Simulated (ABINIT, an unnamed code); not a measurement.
# AlAs (F-43m): Raman and infrared activity, part 2 of 3

Which lines does AlAs (F-43m) show in Raman and infrared spectra?

ABINIT 10.8.3; DFT LDA, scalar-relativistic, plane waves, HGH norm-conserving pseudopotentials.

So far. Step 3 (Self-consistent run for the response): The cell stands at -0.29 GPa: the relaxation ran with a smoothed cutoff and on another k mesh. Step 5 (Zone-centre response): The acoustic modes at Γ come out as far as 1.7 cm⁻¹ from zero, where they should vanish, a small numerical error; the Born charges miss their sum rule by 0.0043 e, which is good. The relaxed cell has a = 5.613 Å (conventional setting).

### Step 6. Modes with the sum rule

anaddb reads the merged derivatives, imposes the acoustic sum rule and charge neutrality, and adds the LO-TO term along chosen directions.

anaddb.abi reads:

```
ddb_filepath "gamma_DDB"
output_file "anaddb.abo"
outdata_prefix "anaddb"
asr 1
chneut 1
enunit 2
eivec 1
nph1l 1
qph1l 0.0 0.0 0.0 1.0
dieflag 1
nph2l 3
qph2l 
    1.0 0.0 0.0 0.0
    0.0 0.0 1.0 0.0
    1.0 1.0 1.0 0.0
nlflag 1
ramansr 1
alphon 1
prtmbm 1
```

mrgddb.in reads:

```
gamma_DDB
merged
3
dfpt_gammao_DS2_DDB
dfpt_gammao_DS3_DDB
gso_DDB
```

Run with:

```sh
$ mrgddb < mrgddb.in > mrgddb.log
$ OMP_NUM_THREADS=1 anaddb anaddb.abi > anaddb.log
```

anaddb.abo, the main output file:

```text
[banners, grids, parts of the stress and lines that vanish by symmetry left out]
-outvars_anaddb: echo values of input variables ----------------------

 Flags :
[...]
Dielectric Tensor and Effective Charges
[...]
Effective charge tensors after
[...]
1          1       -0.000000001        0.000000000        0.000000000
[...]
1          2        0.000000001       -0.000000001       -0.098886142
[...]
1          3       -0.000000001       -0.098886142       -0.000000001
[...]
2          1        0.000000001       -0.000000000       -0.000000000
[...]
2          2       -0.000000001        0.000000001        0.098886142
[...]
2          3        0.000000001        0.098886142        0.000000001
[...]
Phonon wavevector (reduced coordinates) :  0.00000  0.00000  0.00000
 Phonon energies in Hartree :
[...]
Phonon energies in meV     :
-  0.000000E+00  0.000000E+00  0.000000E+00  4.432567E+01  4.432567E+01
-  4.432567E+01
 Phonon frequencies in cm-1    :
-  0.000000E+00  0.000000E+00  0.000000E+00  3.575106E+02  3.575106E+02
-  3.575106E+02
 Phonon frequencies in Thz     :
-  0.000000E+00  0.000000E+00  0.000000E+00  1.071790E+01  1.071790E+01
-  1.071790E+01
 Phonon energies in Kelvin  :
-  0.000000E+00  0.000000E+00  0.000000E+00  5.143780E+02  5.143780E+02
-  5.143780E+02
[...]
-  1  0.00000000E+00  0.00000000E+00 -2.32020408E-03
-     0.00000000E+00  0.00000000E+00  0.00000000E+00
-  2  0.00000000E+00  0.00000000E+00 -2.32020410E-03
-     0.00000000E+00  0.00000000E+00  0.00000000E+00
[...]
-  1  0.00000000E+00 -2.32020407E-03  0.00000000E+00
-     0.00000000E+00  0.00000000E+00  0.00000000E+00
-  2  0.00000000E+00 -2.32020410E-03  0.00000000E+00
-     0.00000000E+00  0.00000000E+00  0.00000000E+00
[...]
-  1  2.32020407E-03  0.00000000E+00  0.00000000E+00
-     0.00000000E+00  0.00000000E+00  0.00000000E+00
-  2  2.32020410E-03  0.00000000E+00  0.00000000E+00
-     0.00000000E+00  0.00000000E+00  0.00000000E+00
[...]
-  1  0.00000000E+00  0.00000000E+00  3.86630690E-03
-     0.00000000E+00  0.00000000E+00  0.00000000E+00
-  2  0.00000000E+00  0.00000000E+00 -1.39237447E-03
-     0.00000000E+00  0.00000000E+00  0.00000000E+00
[...]
-  1  0.00000000E+00 -3.86630690E-03  0.00000000E+00
-     0.00000000E+00  0.00000000E+00  0.00000000E+00
-  2  0.00000000E+00  1.39237447E-03  0.00000000E+00
-     0.00000000E+00  0.00000000E+00  0.00000000E+00
[...]
-  1  3.86630690E-03  0.00000000E+00  0.00000000E+00
-     0.00000000E+00  0.00000000E+00  0.00000000E+00
-  2 -1.39237447E-03  0.00000000E+00  0.00000000E+00
-     0.00000000E+00  0.00000000E+00  0.00000000E+00
[...]
-     1          0.000000    -0.000000     0.000000     0.000000
-     2          0.000000     0.000000     0.000000     0.000000
-     3         -0.000000    -0.000000    -0.000000     0.000000
-     4          0.000000     0.000000     2.740004     2.740004
-     5         -0.000000    -2.740004     0.000000     2.740004
-     6          2.740004     0.000000    -0.000000     2.740004
[...]
-   1     Real    0.0000E+00  0.0000E+00  0.0000E+00  0.0000E+00  0.0000E+00  0.0000E+00  0.0000E+00
[...]
-   2     Real    0.0000E+00  0.0000E+00  0.0000E+00  0.0000E+00  0.0000E+00  0.0000E+00  0.0000E+00
[...]
-   3     Real    0.0000E+00  0.0000E+00  0.0000E+00  0.0000E+00  0.0000E+00  0.0000E+00  0.0000E+00
[...]
-   4     Real    0.0000E+00  0.0000E+00  1.2678E-04  0.0000E+00  0.0000E+00  0.0000E+00  1.2678E-04
[...]
-   5     Real    0.0000E+00  1.2678E-04  0.0000E+00  0.0000E+00  0.0000E+00  0.0000E+00  1.2678E-04
[...]
-   6     Real    1.2678E-04  0.0000E+00  0.0000E+00  0.0000E+00  0.0000E+00  0.0000E+00  1.2678E-04
[...]
-        -0.000000000      -0.000000000      -0.000000000
-        -0.000000000       0.000000000      -0.000000000
[...]
Phonon at Gamma, with non-analyticity in the
[...]
Phonon energies in Hartree :
[...]
Phonon energies in meV     :
-  0.000000E+00  0.000000E+00  0.000000E+00  4.432567E+01  4.432567E+01
-  4.883988E+01
 Phonon frequencies in cm-1    :
-  0.000000E+00  0.000000E+00  0.000000E+00  3.575106E+02  3.575106E+02
-  3.939202E+02
 Phonon frequencies in Thz     :
-  0.000000E+00  0.000000E+00  0.000000E+00  1.071790E+01  1.071790E+01
-  1.180943E+01
 Phonon energies in Kelvin  :
-  0.000000E+00  0.000000E+00  0.000000E+00  5.143780E+02  5.143780E+02
-  5.667633E+02
[...]
-  1  0.00000000E+00  0.00000000E+00 -2.32020408E-03
[...]
-  2  0.00000000E+00  0.00000000E+00 -2.32020410E-03
[...]
Phonon at Gamma, with non-analyticity in the
[...]
Phonon energies in Hartree :
[...]
Phonon energies in meV     :
-  0.000000E+00  0.000000E+00  0.000000E+00  4.432567E+01  4.432567E+01
-  4.883988E+01
 Phonon frequencies in cm-1    :
-  0.000000E+00  0.000000E+00  0.000000E+00  3.575106E+02  3.575106E+02
-  3.939202E+02
 Phonon frequencies in Thz     :
-  0.000000E+00  0.000000E+00  0.000000E+00  1.071790E+01  1.071790E+01
-  1.180943E+01
 Phonon energies in Kelvin  :
-  0.000000E+00  0.000000E+00  0.000000E+00  5.143780E+02  5.143780E+02
-  5.667633E+02
[...]
Phonon at Gamma, with non-analyticity in the
[...]
Phonon energies in Hartree :
[...]
Phonon energies in meV     :
-  0.000000E+00  0.000000E+00  0.000000E+00  4.432567E+01  4.432567E+01
-  4.883988E+01
 Phonon frequencies in cm-1    :
-  0.000000E+00  0.000000E+00  0.000000E+00  3.575106E+02  3.575106E+02
-  3.939202E+02
 Phonon frequencies in Thz     :
-  0.000000E+00  0.000000E+00  0.000000E+00  1.071790E+01  1.071790E+01
-  1.180943E+01
 Phonon energies in Kelvin  :
-  0.000000E+00  0.000000E+00  0.000000E+00  5.143780E+02  5.143780E+02
-  5.667633E+02
[...]
-  1  0.00000000E+00 -2.32020407E-03  0.00000000E+00
[...]
-  2  0.00000000E+00 -2.32020410E-03  0.00000000E+00
[...]
-  1  2.32020407E-03  0.00000000E+00  0.00000000E+00
[...]
-  2  2.32020410E-03  0.00000000E+00  0.00000000E+00
[...]
-  1  5.69028002E-04  2.40459735E-03 -2.97362535E-03
[...]
-  2 -2.04924255E-04 -8.65968494E-04  1.07089275E-03
[...]
-  1  3.10511833E-03 -2.04535187E-03 -1.05976646E-03
[...]
-  2 -1.11824736E-03  7.36593292E-04  3.81654069E-04
[...]
-         0.000000000       0.000000000       0.000000000
-         0.000000000       0.000000000       0.000000000
[...]
-         0.000000000       0.006907416      -0.005585624
-         0.006907416      -0.000000000      -0.001321792
-        -0.005585624      -0.001321792       0.000000000
[...]
-        -0.000000000       0.002461725       0.004751135
-         0.002461725       0.000000000      -0.007212860
-         0.004751135      -0.007212860       0.000000000
[...]
Direction                     Dielectric constant
[...]
0.00000   0.00000   1.00000     11.41671991
   1.00000   1.00000   1.00000     11.41671991
-
```

Read from the output:

```yaml
mean_static_dielectric_constant: 11.42
highest_mode_moved_by_the_lo_to_term: 393.9 cm⁻¹
```

No LO-TO term; unit eigenvectors of the mass-weighted matrix, from anaddb's displacements. The modes at Γ (shares of kinetic energy by element, %):

| mode | frequency (cm⁻¹) | symmetry | Al % | As % |
| --- | --- | --- | --- | --- |
| 1 | 0.0 | acoustic | 26 | 74 |
| 2 | 0.0 | acoustic | 26 | 74 |
| 3 | 0.0 | acoustic | 26 | 74 |
| 4 | 357.5 | T2 | 74 | 26 |
| 5 | 357.5 | T2 | 74 | 26 |
| 6 | 357.5 | T2 | 74 | 26 |

Displacements in mode 5 (357.5 cm⁻¹), the largest set to 1:
```
Al1  0.00 -1.00  0.00
As2  0.00  0.36  0.00
```

Trace of the oscillator strength, degenerate modes summed. Lines of the infrared spectrum (strongest = 100):

| position (cm⁻¹) | lines merged | IR intensity, relative |
| --- | --- | --- |
| 358 | 3 | 100 |

From anaddb's Raman susceptibilities, degenerate modes summed; transverse modes, the longitudinal lines of polar modes are not listed. Lines of the Raman spectrum (strongest = 100):

| position (cm⁻¹) | lines merged | Raman activity (Å⁴/amu), powder, relative |
| --- | --- | --- |
| 358 | 3 | 100 |

Static dielectric tensor (ions relaxed, fixed cell):

```
11.42  0.00  0.00
 0.00 11.42  0.00
 0.00  0.00 11.42
```

Non-linear optical d (pm/V). Tensor:

| field along | xx | yy | zz | yz | xz | xy |
| --- | --- | --- | --- | --- | --- | --- |
| x | 0 | 0 | 0 | 31.94 | 0 | 0 |
| y | 0 | 0 | 0 | 0 | 31.94 | 0 |
| z | 0 | 0 | 0 | 0 | 0 | 31.94 |

The rule moves no optical mode by more than 0.1 cm⁻¹.

(Continued in part 3 of 3.)

[Host names and launcher messages were left out of these logs when they were recorded.]

[Logs are printed without paths, hosts, clocks, repeated set-up lines and the standing remarks that a program may print on its own settings, such as how far it seeks lower states.]

[Hosts, paths, dates, database ids (printed as entryN), source tags and the programs' standing remarks are cut or masked in the printed files.]
